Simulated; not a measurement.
# Optical response of a layer of Te2Mo (model structure), part 2 of 2

A sheet has no bulk dielectric constant, so the results for Te2Mo (model structure) are given per area. The cell was made here by substitution or stacking, whether or not such a phase is known.

DFT, PBE, plane-wave PAW, default files, scalar-relativistic, independent-particle optical response without local fields.

So far: Set-up; Relaxation.

**3. Ground state and bands**

The self-consistent density comes first; it also tells whether there is a gap, which decides the occupations and the need for a Drude term.

This step: DFT, PBE, plane-wave PAW, default files, scalar-relativistic, ground state.

The cell differs from the one that the last finished run ended in (c 30.959 → 18.620 Å).

input.yaml

```yaml
crystal:
  lattice:
    - [3.5548554621, -2.9e-09, 0.0]
    - [-1.7774277286, 3.0785951384, 0.0]
    - [0.0, 0.0, 18.62]
  atoms:
    - { symbol: Te, position: [0.3333333333, 0.6666666667, 0.5970966826] }
    - { symbol: Te, position: [0.3333333333, 0.6666666667, 0.4029033174] }
    - { symbol: Mo, position: [0.0, 0.0, 0.4999967597] }
kpoints:
  mp_grid: { grid: [7, 7, 1] }
  band_path:
    path:
      - [0.0, 0.0, 0.0]
      - [0.5, 0.0, 0.0]
      - [0.33333333, 0.33333333, 0.0]
      - [0.0, 0.0, 0.0]
    npoints: 20
scf:
  occupations: { method: fermi_dirac, width: 0.05 }
  n_extra_bands: 7
hamiltonian:
  xc: pbe
  pseudopotentials: { kind: paw }
output:
  forces: true
  stress: true
  populations: true
  write_bands: true
  write_density: true
  write_potential: true
  elf: true
  volumetric_format: npy
```

Command:

```sh
dft run input.yaml --threads 4 --pin off --max-ram 8192MiB --backend cpu --events-out ev --progress --plain --runs-dir out
```

Numbers of over 12 decimals in the logs are rounded to 6 here.

The program printed:

```text
Warning: the atoms were moved onto the symmetric positions of the space group found under crystal.symmetry.tolerance 1.0e-5 (fractional; no operation is sought that the atoms, as they stand in a round, miss by more than twice it, and no atom is moved by as much as it), and the run uses the moved positions. Before a round's move an operation carried an atom to 8.04e-5 Å from where it should land, the largest such dist [...]
[...]
Crystal: 3 atoms, lattice volume = 203.777 Å³
Basis set: ecut = 420 eV, 3957 PW (Γ), exchange–correlation on 48×48×250 points (8 copies of the dense FFT grid, shifted against one another)
Bands: 30, of which v1, the nominal top of the filled ones, is band 23 counted from 1 (22 counted from 0)
Symmetry: 12 space group operations
[...]
k-points: 8 of 49 (time reversal used)
[...]
SCF iter   1: F=—  HF=-18916.721290 eV  |F-HF|=—  |Δ(HF+E_count)|=         —  Δρ=2.89e-3  dr2=6.08e-3  ethr=1.77e-3  ⟨swp⟩=9.5  Hψ=1236  notcnv=0
[...]
SCF iter   7: F=-18916.729018 eV  HF=-18916.729018 eV  |F-HF|=3.83e-9  |Δ(HF+E_count)|=   5.50e-7  Δρ=2.37e-6  dr2=2.59e-8  ethr=2.17e-10  ⟨swp⟩=18.1  Hψ=1881  notcnv=0
SCF 1 converged in 7 iterations: F = -18916.729018 eV  dr2 = 2.59e-8
[...]
NSCF: frozen V_eff on 61 k-points
WARN: The output density's exchange-correlation potential varies sharply where the density is thin. Do not read a vacuum level from v_tot or v_xc, or from such a field of the output density. On a cell that repeats whose density bears no net charge and no dipole along the vacuum's axis use v_es (v_loc + v_h of the components); under efield.dipole_correction with no amplitude use v_es + v_field, which holds any externa [...]
SCF converged after 7 iterations
Free energy (F): -18916.729018 eV
[...]
Internal energy: -18916.729018 eV  (E = F + TS)
E sigma→0 (E₀):  -18916.729018 eV
Entropy (-TS):   -0.000000 eV (-0.000 meV/atom)
Fermi energy:    2.002244 eV
[...]
--- Forces (eV/Å), atoms counted from 1 ---
  atom   1  Te    -0.00000000    -0.00000000     0.00036696
  atom   2  Te    -0.00000000    -0.00000000    -0.00036696
  atom   3  Mo     0.00000000     0.00000000     0.00000000
  max |Σ_I F_I| component: 1.85e-17 eV/Å
--- Stress (GPa, compression-positive) ---
        0.003905       0.000000       0.000000
       -0.000000       0.003905       0.000000
        0.000000       0.000000       0.000965
  P = ⅓ Tr σ = 0.0029 GPa (0.029 kbar)
--- Band table (eV; the first three rows and the last of 8) ---
  k-point 0: bands = [... 19 lower, -0.1863, 0.5804, 0.5804, 1.0008, 4.4914, 4.4914, 4.7616, 4.7616, ... 3 higher]
  k-point 1: bands = [... 19 lower, 0.0337, 0.2461, 0.6771, 0.9469, 3.6120, 3.7066, 4.2391, 4.6975, ... 3 higher]
  k-point 2: bands = [... 19 lower, -0.3607, 0.1617, 0.5754, 0.5822, 2.9014, 3.3904, 3.8129, 4.9708, ... 3 higher]
  k-point 7: bands = [... 19 lower, -1.4518, -1.4246, -0.1629, 1.3074, 2.6991, 3.4204, 3.6400, 5.3087, ... 3 higher]
--- Löwdin populations: 3 sites ---
  site symbol       q [e]
     0     Te     15.8870
     1     Te     15.8870
     2     Mo     14.0321
  spilling = 0.004215 (of n_electrons = 46.000000)
```

Run time: 4 s. Hardware: 4 threads of Arm Neoverse V2, shared host; peak memory 0.56 GiB.

Reading the cycles: dr2 is the Hartree energy of the density residual (eV), the measure of convergence; HF is the Harris–Foulkes estimate of the energy, which meets the free energy F at convergence.

This step gave:

| Quantity | Value |
| --- | --- |
| free energy | -18916.7290 eV |
| Fermi energy | 2.002 eV |
| gap by band count | 1.392 eV |
| electrons | 46 |
| symmetry operations | 12 |
| gap on the path | 1.079 eV |
| least direct gap on the path | 1.079 eV |

There is a gap, 1.08 eV on the path, so no carriers' term is needed.

The electronic bands at the labelled points (eV, zero at the Fermi level; v1 is the highest filled band, c1 the lowest empty one):

```csv
point,v4,v3,v2,v1,c1,c2,c3,c4
Γ,-2.19,-1.42,-1.42,-1.00,2.49,2.49,2.76,2.76
halfway,-2.22,-1.70,-1.58,-1.32,0.95,1.58,1.66,2.92
M,-2.82,-2.17,-1.28,-0.87,0.84,1.17,2.71,3.08
halfway,-3.19,-2.64,-2.16,-0.74,0.81,1.43,1.87,3.08
K,-3.46,-3.46,-2.27,-0.55,0.53,1.33,1.95,3.45
halfway,-2.99,-2.02,-1.37,-1.12,0.76,1.26,1.40,2.86
Γ,-2.19,-1.42,-1.42,-1.00,2.49,2.49,2.76,2.76
```

Valence density in the ca plane at fractional y = 0.667, with atoms of Te within 0.2 Å of it. It is the smooth field of the valence electrons, not physical close to the nuclei.

Ten steps, logarithmic in the rise over the least value, from '0' (0 e/Å³) to '9' (14 e/Å³), each cell a mean:
```
00000000000000001112223221110000000000000000
00000000000000001111223221110000000000000000
00000000000000012222222222221000000000000000
00000000000000124554222235653100000000000000
00000000000000136996321248984200000000000000
00000000000000137996321248984200000000000000
00000000000000124764221236763100000000000000
00000000000000012332222223332100000000000000
```
Atoms in or near the plane, at fractional coordinates: Te at (0.60, 0.33), Te at (0.40, 0.33).

Electrostatic potential energy in the ca plane at fractional y = 0.667, with atoms of Te within 0.2 Å of it. With pseudopotentials it is smooth inside the atoms' cores, unlike the true potential.

Ten even steps from '0' (-14 eV) to '9' (7 eV), each cell a mean:
```
99999999999999988777633577788999999999999999
99999999999999998887632577888999999999999999
99999999999999986335655664347899999999999999
99999999999999850210577620202799999999999999
99999999999999823992278508980699999999999999
99999999999999824993278508990699999999999999
99999999999999840440477611511799999999999999
99999999999999974224666653136899999999999999
```
Atoms in or near the plane, at fractional coordinates: Te at (0.60, 0.33), Te at (0.40, 0.33).

**4. Spectrum**

The spectrum is a sum over vertical transitions between filled and empty bands at the fixed density, so many empty bands are needed.

This step: DFT, PBE, plane-wave PAW, default files, scalar-relativistic, independent-particle optical response without local fields.

input.yaml, the sections that differ from step 3:

```yaml
kpoints:
  mp_grid: { grid: [7, 7, 1] }
scf:
  occupations: { method: fixed }
output:
  optics:
    e_range: [0, 15]
    de: 0.05
    sigma: 0.2
    nscf_kmesh: { grid: [18, 18, 1] }
    bands: { spectra_wanted_up_to: 15 }
# crystal, hamiltonian: as in step 3
```

The program printed:

```text
[...]
Crystal: 3 atoms, lattice volume = 203.777 Å³
Basis set: ecut = 420 eV, 3957 PW (Γ)
Bands: 28, of which v1, the nominal top of the filled ones, is band 23 counted from 1 (22 counted from 0)
Symmetry: 12 space group operations
[...]
k-points: 8 of 49 (time reversal used)
[...]
SCF iter   1: F=—  HF=-18916.721368 eV  |F-HF|=—  |Δ(HF+E_count)|=         —  Δρ=2.90e-3  dr2=6.01e-3  ethr=1.77e-3  ⟨swp⟩=5.9  Hψ=859  notcnv=0  defer=22
[...]
SCF iter  10: F=-18916.729089 eV  HF=-18916.729089 eV  |F-HF|=7.28e-12  |Δ(HF+E_count)|=  7.28e-12  Δρ=3.88e-8  dr2=3.27e-12  ethr=1.00e-12  ⟨swp⟩=10.9  Hψ=997  notcnv=0
SCF 1 converged in 10 iterations: F = -18916.729089 eV  dr2 = 3.27e-12
[...]
output.optics: what the bands over the 71 summed would add to eps1, eps2 and the energy-loss function is held between a lower and an upper bound (9 Lanczos steps). eps1, eps2 and their loss function (loss_summed_bands) are given on every row as the summed bands alone make them. Along an axis, on a row where the two bounds hold the loss function to about 1 % of the greater of itself and 0.5 % of |1/eps|, its cell (loss_completed) is given, with the completed eps1 and eps2 that it is formed of (a cell that is left empty reads nan in the table and null in the record). The two bounds hold it so along every axis on all 301 rows up to 15.000 eV. [rest of the remark cut]
SCF converged after 10 iterations
Free energy (F): -18916.729089 eV
[...]
Internal energy: -18916.729089 eV  (E = F + TS)
E sigma→0 (E₀):  -18916.729089 eV
Fermi energy:    1.307612 eV
[...]
--- Band table (eV; the first three rows and the last of 8) ---
  k-point 0: bands = [... 19 lower, -0.1860, 0.5806, 0.5806, 1.0010, 4.4917, 4.4917, 4.7618, 4.7618, ... 1 higher]
  k-point 1: bands = [... 19 lower, 0.0340, 0.2463, 0.6774, 0.9471, 3.6122, 3.7069, 4.2394, 4.6977, ... 1 higher]
  k-point 2: bands = [... 19 lower, -0.3604, 0.1619, 0.5757, 0.5825, 2.9017, 3.3906, 3.8132, 4.9710, ... 1 higher]
  k-point 7: bands = [... 19 lower, -1.4515, -1.4243, -0.1627, 1.3076, 2.6994, 3.4206, 3.6403, 5.3090, ... 1 higher]
```

The job ended after 41 s (4 threads; peak memory 1.2 GiB; 2.7 min of CPU time).

Numbers from this step:

| Property | Result |
| --- | --- |
| static polarisability along x | 11.00 Å |
| onset (0.5 % absorbance, or the direct gap if higher) | 1.079 eV |
| strongest absorbance peak | 4.867 eV |
| peak absorbance | 21.79 % |
| least direct gap on the mesh | 1.079 eV |
| bands summed | 71 |
| spectra valid up to | 20.89 eV |
| program's estimate of the k-sum error in Im epsilon | 0.05 % |
| electrons in the f-sum | 26.80 |

The absorbance of the free sheet, E ∥ x or y has structure finer than the step of the table below, so its rows give means over 0.5 eV, whole bins alone (the curve runs from 0 to 15 eV). Peaks (eV: height): 1.80: 14.4, 2.95: 21.6, 4.85: 21.8, 8.45: 20.1.

Table of absorbance of the free sheet, E ∥ x or y by photon energy; means over each step:

```csv
photon energy (eV),"absorbance of the free sheet, E ∥ x or y (%)"
0.5,0.00306
1.0,1.47
1.5,8.02
2.0,11.6
2.5,13.6
3.0,20.8
3.5,19.5
4.0,15.6
4.5,18.2
5.0,18.4
5.5,7.63
6.0,6.49
6.5,6.39
7.0,6.27
7.5,9.02
8.0,13.8
8.5,19.0
9.0,15.3
9.5,12.4
10.0,9.80
10.5,8.46
11.0,8.67
11.5,6.71
12.0,7.61
12.5,7.18
13.0,6.15
13.5,5.73
14.0,4.81
14.5,4.56
```

The Im polarisability per area, E ∥ x or y has structure finer than the step of the table below, so its rows give means over 0.5 eV, whole bins alone (the curve runs from 0 to 15 eV). Peaks (eV: height): 1.75: 15.1, 2.90: 15.2, 4.85: 9.21, 8.45: 4.76.

Table of Im polarisability per area, E ∥ x or y by photon energy; means over each step:

photon energy (eV), Im polarisability per area, E ∥ x or y (Å) and a bar:
```
      0.5        0.0 
      1.0        2.1 #####
      1.5        9.1 ###################
      2.0       10.6 #######################
      2.5       10.0 #####################
      3.0       14.0 ##############################
      3.5       11.1 ########################
      4.0        7.4 ################
      4.5        7.9 #################
      5.0        7.3 ################
      5.5        2.4 #####
      6.0        1.8 ####
      6.5        1.6 ####
      7.0        1.5 ###
      7.5        2.1 ####
      8.0        3.2 #######
      8.5        4.4 #########
      9.0        3.2 #######
      9.5        2.4 #####
     10.0        1.7 ####
     10.5        1.4 ###
     11.0        1.4 ###
     11.5        1.0 ##
     12.0        1.1 ##
     12.5        1.0 ##
     13.0        0.8 ##
     13.5        0.7 ##
     14.0        0.6 #
     14.5        0.5 #
```

Table of Re polarisability per area, E ∥ x or y by photon energy:

| photon energy (eV) | Re polarisability per area, E ∥ x or y (Å) |
| --- | --- |
| 0.0 | 11.0 |
| 0.5 | 11.7 |
| 1.0 | 15.4 |
| 1.5 | 16.6 |
| 2.0 | 5.55 |
| 2.5 | 9.62 |
| 3.0 | 2.52 |
| 3.5 | -0.340 |
| 4.0 | -1.85 |
| 4.5 | -0.649 |
| 5.0 | -5.55 |
| 5.5 | -3.93 |
| 6.0 | -2.17 |
| 6.5 | -0.982 |
| 7.0 | -0.756 |
| 7.5 | 0.742 |
| 8.0 | 0.376 |
| 8.5 | -0.892 |
| 9.0 | -2.21 |
| 9.5 | -2.10 |
| 10.0 | -2.03 |
| 10.5 | -1.57 |
| 11.0 | -1.60 |
| 11.5 | -1.45 |
| 12.0 | -1.22 |
| 12.5 | -1.34 |
| 13.0 | -1.23 |
| 13.5 | -1.25 |
| 14.0 | -1.09 |
| 14.5 | -1.05 |
| 15.0 | -1.00 |

**5. Static response with local fields**

A static field by perturbation theory: the induced potential is included, and the Born charges come with it.

This step: DFT, PBE, plane-wave PAW, default files, scalar-relativistic, static field response by perturbation theory with local fields.

input.yaml, the sections that differ from step 4:

```yaml
crystal:
  lattice:
    - [3.5548554621, -2.9e-09, 0.0]
    - [-1.7774277286, 3.0785951384, 0.0]
    - [0.0, 0.0, 18.62]
  atoms:
    - { symbol: Te, position: [0.3333333333, 0.6666666667, 0.5970966826] }
    - { symbol: Te, position: [0.3333333333, 0.6666666667, 0.4029033174] }
    - { symbol: Mo, position: [0.0, 0.0, 0.4999967597] }
  periodic: [true, true, false]
dielectric: {}
# kpoints, scf, hamiltonian: as in step 4
# output: removed
```

The program printed:

```text
[...]
Warning: crystal.symmetry: narrowed to the stabiliser of the run's FFT grids — unitary ops 12 → 6. A dielectric: run reduces its k-points by its symmetry operations and, unless it solves one direction alone, fills in the field directions that it does not solve by them, which is exact only for operations that map its FFT grids onto themselves: under any other, a row that it fills in would bear another direction's share of the grids' error, or an atom's Born charges a like atom's. Excluded: 6 operations. The run can therefore solve more perturbations, solve them on more k-points, or both, and cost more. [rest of the remark cut]
[...]
Crystal: 3 atoms, lattice volume = 339.610 Å³
Basis set: ecut = 420 eV, 6541 PW (Γ), exchange–correlation on 48×48×432 points (8 copies of the dense FFT grid, shifted against one another)
Bands: 28, of which v1, the nominal top of the filled ones, is band 23 counted from 1 (22 counted from 0)
Symmetry: 12 space group operations
k-points: 16 of 49 (irreducible under 2 space group operations, time reversal used)
[...]
SCF iter   1: F=—  HF=-18916.720662 eV  |F-HF|=—  |Δ(HF+E_count)|=         —  Δρ=2.24e-3  dr2=6.03e-3  ethr=1.77e-3  ⟨swp⟩=7.8  Hψ=2235  notcnv=0  defer=46
[...]
SCF iter   9: F=-18916.729019 eV  HF=-18916.729019 eV  |F-HF|=1.19e-9  |Δ(HF+E_count)|=   3.29e-9  Δρ=1.27e-7  dr2=4.27e-11  ethr=1.00e-12  ⟨swp⟩=19.8  Hψ=3766  notcnv=0
SCF 1 converged in 9 iterations: F = -18916.729019 eV  dr2 = 4.27e-11
[...]
DFPT response loops at Γ: preconditioner auto → none (the input reference at scf.mixing.eps_inf says where Resta's filter doesn't serve); β = 0.50; Broyden in place of MSR1
── the response to a field inside a basis, on 10×10×1 k-points: an SCF that follows is theirs, and a resumed run solves both again ──
Bands: 24, of which v1, the nominal top of the filled ones, is band 23 counted from 1 (22 counted from 0)
k-points: 30
[...]
Eigensolver: Dense (30 Hₖ)
SCF iter   1: F=—  HF=-18916.716180 eV  |F-HF|=—  |Δ(HF+E_count)|=         —  Δρ=7.81e-5  dr2=6.61e-6  ethr=1.00e-1
[...]
SCF iter   4: F=-18916.716186 eV  HF=-18916.716186 eV  |F-HF|=9.94e-9  |Δ(HF+E_count)|=   1.88e-7  Δρ=3.94e-6  dr2=3.65e-8  ethr=1.06e-8
SCF 1 converged in 4 iterations: F = -18916.716186 eV  dr2 = 3.65e-8
[...]
SCF converged after 9 iterations
Free energy (F): -18916.729019 eV
[...]
Internal energy: -18916.729019 eV  (E = F + TS)
E sigma→0 (E₀):  -18916.729019 eV
Fermi energy:    -5.013953 eV
[...]
--- Band table (eV; the first three rows and the last of 16) ---
  k-point 0: bands = [... 19 lower, -6.5076, -5.7409, -5.7409, -5.3205, -1.8299 (-1.8299°), -1.8299 (-1.8299°), -1.5598, -1.5598, ... 1 higher]
  k-point 1: bands = [... 19 lower, -6.2876, -6.0752, -5.6442, -5.3745, -2.7093, -2.6147, -2.0822, -1.6238, ... 1 higher]
  k-point 2: bands = [... 19 lower, -6.6820, -6.1596, -5.7459, -5.7391, -3.4199, -2.9309, -2.5084, -1.3506, ... 1 higher]
  k-point 15: bands = [... 19 lower, -7.4374, -6.6353, -6.1199, -5.2864, -3.5167, -3.2042, -2.5549, -1.4159, ... 1 higher]
  ° read free of the cell's end (the report's vacuum.weakly_bound_levels)
--- Dielectric response (ions clamped): 3 representative field directions + reference, inside a basis on a mesh of 100 k-points (Σ response iterations 15) ---
  ε∞ (high-frequency dielectric tensor):
        5.232694    -0.000000     0.000000
       -0.000000     5.232694     0.000000
        0.000000     0.000000     1.202857
  α∞ (the layer's polarisability for a field applied outside it; Å, Gaussian; ε∞ is over the cell's 31.032 Å):
       10.452337    -0.000000     0.000000
       -0.000000    10.452337     0.000000
        0.000000     0.000000     0.500940
  Born effective charges Z* (e; rows j = field, columns β = displacement):
    site 0:
         1.59746   -0.00000   -0.00000
        -0.00000    1.59746    0.00000
         0.00000    0.00000    0.07564
    site 1:
         1.59746   -0.00000    0.00000
        -0.00000    1.59746   -0.00000
        -0.00000   -0.00000    0.07564
    site 2:
        -3.19492    0.00000    0.00000
         0.00000   -3.19492    0.00000
         0.00000    0.00000   -0.15128
  Z* charge neutrality: 1.323e-3 e pre-enforcement
  solved inside a basis spanned on kpoints, on 10×10×1 k-points transformed towards the longest dipole: ε∞ is read to err by 2.3e-2, Z* by 2.5e-2 e (field_mesh: kpoints solves on kpoints); Z* is corrected for what the basis lacks
```

The job ended after 41 s (4 threads; peak memory 1.3 GiB; 2.6 min of CPU time).

Numbers from this step:

* static polarisability along x: 10.45 Å

Polarisability per area with local fields (Å):

```
10.45  0.00  0.00
 0.00 10.45  0.00
 0.00  0.00  0.50
```

Diagonal elements. Born, by row:

| atom | Z*xx (e) | Z*yy (e) | Z*zz (e) |
| --- | --- | --- | --- |
| Te1 | 1.597 | 1.597 | 0.076 |
| Te2 | 1.597 | 1.597 | 0.076 |
| Mo3 | -3.195 | -3.195 | -0.151 |

The principal values of the polarisability per area with local fields are 0.50, 10.45 and 10.45 Å.

**6. Summary of results**

```json
{"gap on the path": "1.08 eV", "least direct gap on the path": "1.08 eV", "static polarisability along x": "11.0 Å", "onset (0.5 % absorbance, or the direct gap if higher)": "1.08 eV", "strongest absorbance peak": "4.87 eV", "peak absorbance": "21.8 %", "static polarisability along x (static response with local fields)": "10.5 Å"}
```

**Reading.** At this level (PBE, independent particles) the Te2Mo sheet has a static in-plane polarisability of 11.00 Å (10.45 Å with local fields) and absorbs 10.3 % of green light at normal incidence. The gap on the path is direct, 1.08 eV. Lines 0.2 eV wide carry a tail of absorption under the direct gap, past the threshold already at 0.92 eV. In the base run the highest peak of the absorbance is 21.8 % of normally incident light, at 4.87 eV (E ∥ x, up to 15 eV). With local fields and the functional's kernel the static response is 10.5 against 11.0 for independent particles (-5 %). In the base spectrum excitons and phonon-assisted transitions are missing, and so are local fields; PBE gaps are as a rule too small, which pulls the onset down and the polarisability up. In the base run ε includes the program's bounded estimate of what the bands above those summed add. Spin-orbit coupling is left out although heavy atoms are present. In the base run the cell is 18.6 Å high, and the in-plane polarisability is (ε − 1) times that height over 4π; a run in another cell uses its own height.

[Logs are printed without paths, hosts, clocks, repeated set-up lines and the standing remarks that a program may print on its own settings, such as how far it seeks lower states.]

[Hosts, paths, dates, database ids (printed as entryN), source tags and the programs' standing remarks are cut or masked in the printed files.]
